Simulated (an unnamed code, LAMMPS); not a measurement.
# Glassy 44SiO2-56MgO (mol %) (83 atoms): cost and accuracy of settings

One fixed geometry of glassy 44SiO2-56MgO (mol %) (83 atoms) is solved on a ladder of settings. A setting counts as converged where the r.m.s. difference of forces stays under 1 % of the r.m.s. force.

Calculated with the unnamed code; Kohn-Sham DFT, PBE, PAW (set soft_2), plane waves.

Report form: the programs' logs are mostly left out.

## (1) The structure

The cell holds 83 atoms: 15 Si, 19 Mg and 49 O. Its edges and angles: a = 10.007 Å, b = 10.007 Å, c = 10.007 Å, α = 90.0°, β = 90.0°, γ = 90.0°. 83 atoms (15 Si, 19 Mg, 49 O) placed at random at 2.56 g/cm³, melted at 4000 K for 10 ps at fixed volume with the Morse and Coulomb pair potential with partial charges (Pedone, Malavasi, Menziani, Cormack and Segre, J. Phys. Chem. B 110, 11780 (2006)). Quenched from 4000 K to 300 K at 30 K/ps and fixed volume, held 10 ps at zero pressure.

What the set-up can't give: The quench rate of 30 K/ps is orders of magnitude faster than experiment, which tends to freeze in extra defects. The starting topology of bonds comes from the classical model, and needn't be the one that DFT or experiment would give. Only the Γ point is sampled in the main run, in a cell whose shortest periodic width is 10 Å.

## (2) How the cell was made

A classical potential makes the cell, at a small fraction of what the same run would cost in DFT.

This step: classical MD, Morse and Coulomb pair potential with partial charges (Pedone, Malavasi, Menziani, Cormack and Segre, J. Phys. Chem. B 110, 11780 (2006)) (LAMMPS 22 Jul 2025 - Update 4).

in.lmp reads:

```
# melt-quench of Si15Mg19O49
units metal
atom_style charge
boundary p p p
region box block 0 10.2680 0 10.2680 0 10.2680
create_box 3 box
mass 1 28.0850   # Si
mass 2 24.3050   # Mg
mass 3 15.9990   # O
create_atoms 1 random 15 279241 NULL overlap 1.5 maxtry 2000
create_atoms 2 random 19 279248 NULL overlap 1.5 maxtry 2000
create_atoms 3 random 49 279255 NULL overlap 1.5 maxtry 2000
pair_style hybrid/overlay pedone 5.5 coul/long 8.0
pair_coeff * * coul/long
pair_coeff 1 3 pedone 0.340554 2.006700 2.100000 1   # Si-O
pair_coeff 2 3 pedone 0.038908 2.281000 2.586153 5   # Mg-O
pair_coeff 3 3 pedone 0.042395 1.379316 3.618701 22   # O-O
set type 1 charge 2.4
set type 2 charge 1.2
set type 3 charge -1.2
kspace_style pppm 1.0e-4
neigh_modify delay 0 every 1 check yes
thermo_style custom step time temp pe press density
thermo_modify norm yes
timestep 0.002
thermo 100
min_style cg
minimize 1e-4 1e-4 200 2000
reset_timestep 0
velocity all create 4000 279242 mom yes dist gaussian
fix lim all nve/limit 0.05
fix lan all langevin 4000 4000 0.2 279243 zero yes
thermo 500
run 1000 post no
# [... 7 lines left out ...]
fix md all nvt temp 4000 300 0.2
run 61667 post no
unfix md
thermo 1666
fix md all npt temp 300 300 0.2 iso 0 0 2
run 5000 post no
unfix md
write_dump all custom glass.dump id type xs ys zs modify sort id
```

Started as:

```
$ lmp -in in.lmp -log none -nocite
```

## (3) Plane-wave single point

This run is the reference for what follows, at a cutoff of 420 eV.

input.yaml reads:

```yaml
crystal:
  lattice:
    - [10.00689, 0.0, 0.0]
    - [0.0, 10.00689, 0.0]
    - [0.0, 0.0, 10.00689]
  atoms:
    - { symbol: Si, position: [0.85841, 0.84181, 0.23096] }
    - { symbol: Si, position: [0.62051, 0.61112, 0.83889] }
    - { symbol: Si, position: [0.32356, 0.33228, 0.02718] }
    - { symbol: Si, position: [0.96035, 0.93886, 0.94175] }
    - { symbol: Si, position: [0.71667, 0.13994, 0.92161] }
    - { symbol: Si, position: [0.50792, 0.78834, 0.50161] }
    - { symbol: Si, position: [0.95442, 0.77135, 0.51095] }
    - { symbol: Si, position: [0.16786, 0.05633, 0.3795] }
[... 71 atom lines left out ...]
    - { symbol: O, position: [0.95218, 0.29147, 0.08442] }
    - { symbol: O, position: [0.20919, 0.94332, 0.27774] }
    - { symbol: O, position: [0.76205, 0.7334, 0.1774] }
    - { symbol: O, position: [0.28675, 0.14852, 0.41824] }
kpoints:
  mp_grid: { grid: [1, 1, 1] }
hamiltonian:
  xc: pbe
scf:
  occupations: { method: fixed }
output:
  forces: true
  stress: true
  populations: intrinsic
  dos:
    method: { smearing: { sigma: 0.08 } }
    de: 0.1
    projected: { site_lists: { Mg: [Mg], O: [O], Si: [Si] } }
  eigenvalues: true
  bader: true
  write_density: true
  write_potential: true
  volumetric_format: npy
  elf: true
```

Started as:

```
$ dft run input.yaml --threads 4 --pin off --max-ram 8192MiB --backend cpu --events-out ev --progress --plain --runs-dir out
```

The job ended after 11 min (4 threads of Arm Neoverse N1, shared host; peak memory 1.3 GiB).

The run gave:

```
free energy                                      : -73987.7708 eV
free energy per atom                             : -891.4189 eV/atom
SCF cycles                                       : 9
pressure                                         : 5.684 GPa
r.m.s. force component                           : 1.457 eV/Å
longest force                                    : 6.312 eV/Å
Fermi energy                                     : 5.103 eV
gap (highest filled to lowest empty level) : 3.148 eV
```

The r.m.s. force component of 1.5 eV/Å and the pressure of 5.7 GPa set the scale for the differences below.

## (4) K-mesh 2×2×2

Large cells are often run on few k-points; this run checks whether the reference had enough.

input.yaml, the sections that differ from step 3:

```yaml
kpoints:
  mp_grid: { grid: [2, 2, 2] }
output:
  forces: true
  stress: true
  populations: true
  dos:
    method: { smearing: { sigma: 0.1 } }
    de: 0.1
    projected: { site_lists: { Mg: [Mg], O: [O], Si: [Si] } }
  eigenvalues: true
# crystal, hamiltonian, scf: as in step 3
```

Wall time 6.7 min (4 threads); peak memory 6.2 GiB; 15 min of CPU time.

Forces differ from the reference by 5.5 meV/Å r.m.s., 0.38 % of their size, within a tolerance of 1 %; the energy by -1.8 meV/atom and the pressure by +0.02 GPa.

## (5) Functional r2SCAN (500 eV)

The meta-GGA r2SCAN uses the kinetic energy density as well as the density and its gradient. Besides, the cutoff goes from 420 to 500 eV.

This step: Kohn-Sham DFT, r2SCAN, PAW (set soft_2), plane waves (unnamed code).

Changes to input.yaml since step 4:

```diff
@@ -8,5 +8,5 @@
 kpoints:
-  mp_grid: { grid: [2, 2, 2] }
+  mp_grid: { grid: [1, 1, 1] }
 hamiltonian:
-  xc: pbe
+  xc: r2scan
 scf:
```

The job ended after 2.8 min (4 threads; peak memory 2.6 GiB).

Forces differ from the reference by 133 meV/Å r.m.s., 9.1 % of their size; the pressure by -4.8 GPa and the gap by +0.61 eV.

## (6) Cutoff 500 eV

A higher cutoff tests whether the basis of the reference is converged. It goes from 420 to 500 eV.

This step: Kohn-Sham DFT, PBE, PAW (set soft_2), plane waves (unnamed code).

input.yaml, the sections that differ from step 5:

```yaml
hamiltonian:
  xc: pbe
output:
  forces: true
  stress: true
  populations: true
  dos:
    method: { smearing: { sigma: 0.15 } }
    de: 0.1
    projected: { site_lists: { Mg: [Mg], O: [O], Si: [Si] } }
  eigenvalues: true
basis:
  ecutwfc: "500 eV"
# crystal, kpoints, scf: as in step 5
```

Wall time 82 s (4 threads); peak memory 1.5 GiB; 2.2 min of CPU time.

Forces differ from the reference by 0.63 meV/Å r.m.s., 0.043 % of their size, well within a tolerance of 1 %; the energy by -3.0 meV/atom.

## (7) JTH PAW set (1380 eV)

Another set of potentials is tried, to see how much of the result hangs on them. Both sets freeze the same number of core electrons. Besides, the cutoff goes from 420 to 1380 eV.

This step: Kohn-Sham DFT, PBE, PAW (jth set), plane waves (unnamed code).

input.yaml, the sections that differ from step 6:

```yaml
hamiltonian:
  xc: pbe
  pseudopotentials: { kind: paw, source: jth }
output:
  forces: true
  stress: true
  populations: intrinsic
  dos:
    method: { smearing: { sigma: 0.08 } }
    de: 0.1
    projected: { site_lists: { Mg: [Mg], O: [O], Si: [Si] } }
  eigenvalues: true
# crystal, kpoints, scf: as in step 6
# basis: removed
```

Elapsed: 4.6 min, on 4 threads; peak memory 7.2 GiB.

Notices of the run: radial quadrature taken.

Keys that differ from the reference: hamiltonian.pseudopotentials.kind = "paw" and hamiltonian.pseudopotentials.source = "jth".

Forces differ from the reference by 90 meV/Å r.m.s., 6.2 % of their size; the pressure by -0.97 GPa and the gap by -0.0074 eV.

## (8) Dispersion D3(BJ)+ATM

Semilocal functionals miss long-range dispersion, so a term for it is added. Such a term doesn't depend on the density, so the levels stay.

This step: Kohn-Sham DFT, PBE+D3(BJ) with three-body term, PAW (set soft_2), plane waves (unnamed code).

input.yaml, the sections that differ from step 7:

```yaml
hamiltonian:
  xc: pbe
  dispersion: d3bjatm
output:
  forces: true
  stress: true
  populations: true
  dos:
    method: { smearing: { sigma: 0.1 } }
    de: 0.1
    projected: { site_lists: { Mg: [Mg], O: [O], Si: [Si] } }
  eigenvalues: true
# crystal, kpoints, scf: as in step 7
```

The job ended after 43 s (4 threads; peak memory 1.3 GiB).

Forces differ from the reference by 5.0 meV/Å r.m.s., 0.35 % of their size; the pressure by -2.3 GPa.

## (9) Cutoff 250 eV

The basis is cut, and this run measures the price in accuracy. It goes from 420 to 250 eV.

This step: Kohn-Sham DFT, PBE, PAW (set soft_2), plane waves (unnamed code).

input.yaml, the sections that differ from step 8:

```yaml
hamiltonian:
  xc: pbe
output:
  forces: true
  stress: true
  populations: true
  dos:
    method: { smearing: { sigma: 0.15 } }
    de: 0.1
    projected: { site_lists: { Mg: [Mg], O: [O], Si: [Si] } }
  eigenvalues: true
basis:
  ecutwfc: "250 eV"
# crystal, kpoints, scf: as in step 8
```

It took 30 s on 4 threads; peak memory 0.75 GiB; 56 s of CPU time.

The program notes that the cutoff lies under the one recommended for these potentials.

Forces differ from the reference by 154 meV/Å r.m.s., 11 % of their size, far over a tolerance of 1 %; the energy by +1119 meV/atom, the pressure by +1.4 GPa and the gap by -0.13 eV. The setting is coarser than the default on purpose.

## (10) The ladder side by side

Differences are against the plane-wave reference (Kohn-Sham DFT, PBE, PAW (set soft_2), plane waves), whose r.m.s. force component is 1.46 eV/Å. Energies are set beside the reference only for runs with its functional, potentials and electron count. The program adds a Pulay correction for the finite basis to its stress, so pressure follows the cutoff otherwise than in a code without one. Times are for 4 threads of Arm Neoverse N1, shared host. The reference's time includes Bader charges, ELF and grids, which some other runs skip.

```
                       run  Δ force, r.m.s. (meV/Å)  share of r.m.s. force (%)  Δ energy (meV/atom)  Δ pressure (GPa)  Δ gap (eV)  cycles     time  host memory (GiB)
                 reference                        -                          -                    -                 -           -       9   11 min                1.3
              k-mesh 2×2×2                     5.54                       0.38                -1.82              0.02      0.0011       9  6.7 min                6.2
functional r2SCAN (500 eV)                      133                       9.11                    -             -4.79       0.610       9  2.8 min                2.6
             cutoff 500 eV                    0.632                     0.0434                -3.01            0.0127      9.0e-4       9     82 s                1.5
     JTH PAW set (1380 eV)                     90.3                       6.20                    -            -0.965     -0.0074      12  4.6 min                7.2
     dispersion D3(BJ)+ATM                     5.04                      0.346                    -             -2.27           0       9     43 s                1.3
             cutoff 250 eV                      154                       10.6                 1119              1.44      -0.126      10     30 s               0.75
```

## (11) The reference in detail

With the settings judged, the reference run is read for its physics.

Neighbours are counted within 2.62 Å (O-Mg), 2.12 Å (O-Si).

Length of the force by element and coordination:

| element | coordination | atoms | mean length of the force (eV/Å) | spread | least | most |
| --- | --- | --- | --- | --- | --- | --- |
| Mg | all | 19 | 1.42 | 0.458 | 0.707 | 2.60 |
| Mg | 4 | 10 | 1.40 | 0.380 | 0.829 | 1.99 |
| Mg | 5 | 6 | 1.37 | 0.618 | 0.707 | 2.60 |
| Mg | 6 | 3 | 1.58 | 0.231 | 1.27 | 1.82 |
| O | all | 49 | 2.29 | 1.20 | 0.442 | 6.31 |
| O | 2 | 11 | 2.06 | 0.740 | 1.19 | 3.27 |
| O | 3 | 26 | 2.50 | 1.42 | 0.543 | 6.31 |
| O | 4 | 12 | 2.04 | 0.912 | 0.442 | 3.61 |
| Si | all | 15 | 2.96 | 1.35 | 1.23 | 5.65 |

Intrinsic-atomic-orbital charges by element and coordination:

```csv
element,coordination,atoms,mean charge (e),spread,least,most
Mg,all,19,1.60,0.0155,1.57,1.63
Mg,4,10,1.60,0.0129,1.58,1.62
Mg,5,6,1.61,0.0143,1.59,1.63
Mg,6,3,1.60,0.0216,1.57,1.62
O,all,49,-1.13,0.151,-1.53,-0.887
O,2,11,-0.956,0.0806,-1.12,-0.887
O,3,26,-1.13,0.0841,-1.20,-0.945
O,4,12,-1.29,0.139,-1.53,-1.17
Si,all,15,1.65,0.0388,1.60,1.75
```

Bader charges by element and coordination:

| element | coordination | atoms | mean Bader charge (e) | spread | least | most |
| --- | --- | --- | --- | --- | --- | --- |
| Mg | all | 19 | 1.73 | 0.0115 | 1.70 | 1.76 |
| Mg | 4 | 10 | 1.73 | 0.011 | 1.70 | 1.74 |
| Mg | 5 | 6 | 1.74 | 0.0078 | 1.73 | 1.76 |
| Mg | 6 | 3 | 1.74 | 0.0105 | 1.72 | 1.75 |
| O | all | 49 | -1.68 | 0.0161 | -1.72 | -1.63 |
| O | 2 | 11 | -1.67 | 0.0212 | -1.72 | -1.63 |
| O | 3 | 26 | -1.67 | 0.0132 | -1.70 | -1.64 |
| O | 4 | 12 | -1.69 | 0.0114 | -1.70 | -1.66 |
| Si | all | 15 | 3.28 | 0.0149 | 3.24 | 3.30 |

States in the cell by windows of 1 eV, zero at the Fermi level; the larger projections on atomic orbitals stand beside the total:

| from (eV) | to (eV) | total | O p | Si p |
| --- | --- | --- | --- | --- |
| -14 | -10 | 0.0 | 0.0 | 0.0 |
| -10 | -9 | 5.1 | 3.5 | 0.3 |
| -9 | -8 | 7.0 | 4.9 | 0.6 |
| -8 | -7 | 11.5 | 8.2 | 1.2 |
| -7 | -6 | 16.1 | 12.4 | 1.7 |
| -6 | -5 | 27.1 | 21.7 | 2.6 |
| -5 | -4 | 45.8 | 38.4 | 3.4 |
| -4 | -3 | 47.7 | 43.0 | 1.7 |
| -3 | -2 | 57.9 | 54.6 | 1.0 |
| -2 | -1 | 51.8 | 49.8 | 0.6 |
| -1 | 0 | 22.6 | 21.8 | 0.3 |
| 0 | 1 | 1.3 | 1.3 | 0.0 |
| 1 | 3 | 0.0 | 0.0 | 0.0 |
| 3 | 4 | 2.0 | 0.1 | 0.0 |
| 4 | 5 | 3.9 | 0.5 | 0.3 |

The curve was stored every 0.100 eV, coarse against its broadening of 0.08 eV, so these counts are rough.

With fixed occupations the program's Fermi level is the highest filled level; weight inside the gap is the broadening of levels at its edges.

Between -26 and -14 eV lie 98 more states.

The stored curve holds about 392 of the 544 electrons; the rest, give or take the few that broadening carries across the Fermi level, lie in deeper levels below its range.

The levels nearest the highest filled one (over half full), pooled over k-points and spins:

```
level less the highest filled one (eV)  occupation
                                -0.480           2
                                -0.367           2
                                -0.287           2
                                -0.152           2
                               -0.0393           2
                                     0           2
                                  3.15           0
                                  4.74           0
                                  4.94           0
                                  5.09           0
                                  5.19           0
                                  5.57           0
```

Valence density in the bc plane at fractional x = 0.701, with atoms of Si and Mg and O within 0.2 Å of it. It is the smooth field of the valence electrons, not physical close to the nuclei.

Values in e/Å³, 13 rows by 16 columns, each cell a mean:
```
 0  0  0  0  1  0  0  0  3  5  1  0  0  0  0  0
 0  0  0  1  5  3  0  0  0  1  0  0  0  0  0  0
 0  0  0  0  1  1  0  0  0  1  1  0  0  1  1  0
 0  0  0  0  0  0  0  0  0  4  5  1  0  4  3  0
 0  0  0  0  0  0  0  0  0  2  2  0  0  0  0  0
 1  0  0  0  0  1  4  3  1  0  0  0  0  0  0  1
13  0  0  0  0  1  3  2  0  0  0  0  0  0  0  8
 1  0  0  0  0  0  0  0  0  0  0  0  0  0  0  1
 0  0  0  0  0  0  0  0  0  0  0  0  0  0  0  1
 0  0  0  0  0  0  0  2  2  0  0  0  0  0  0  1
 0  0  0  0  0  0  0  2  2  1  0  1  1  0  0  0
 0  2  4  1  0  0  0  0  0  0  0  1  0  0  0  0
 0  1  3  1  0  0  0  0  2  2  1  0  0  0  0  0
```
Columns run along b (10.0 Å), rows up along c (10.0 Å). Atoms in or near the plane, at fractional coordinates: Si at (0.14, 0.92), Si at (0.57, 0.54), Mg at (0.00, 0.49), O at (0.56, 0.97), O at (0.62, 0.71), O at (0.42, 0.53), O at (0.14, 0.08), O at (0.29, 0.87).

(Part 1 of 2 ends here.)

[Logs are printed without paths, hosts, clocks, repeated set-up lines and the standing remarks that a program may print on its own settings, such as how far it seeks lower states.]

[Hosts, paths, dates, database ids (printed as entryN), source tags and the programs' standing remarks are cut or masked in the printed files.]
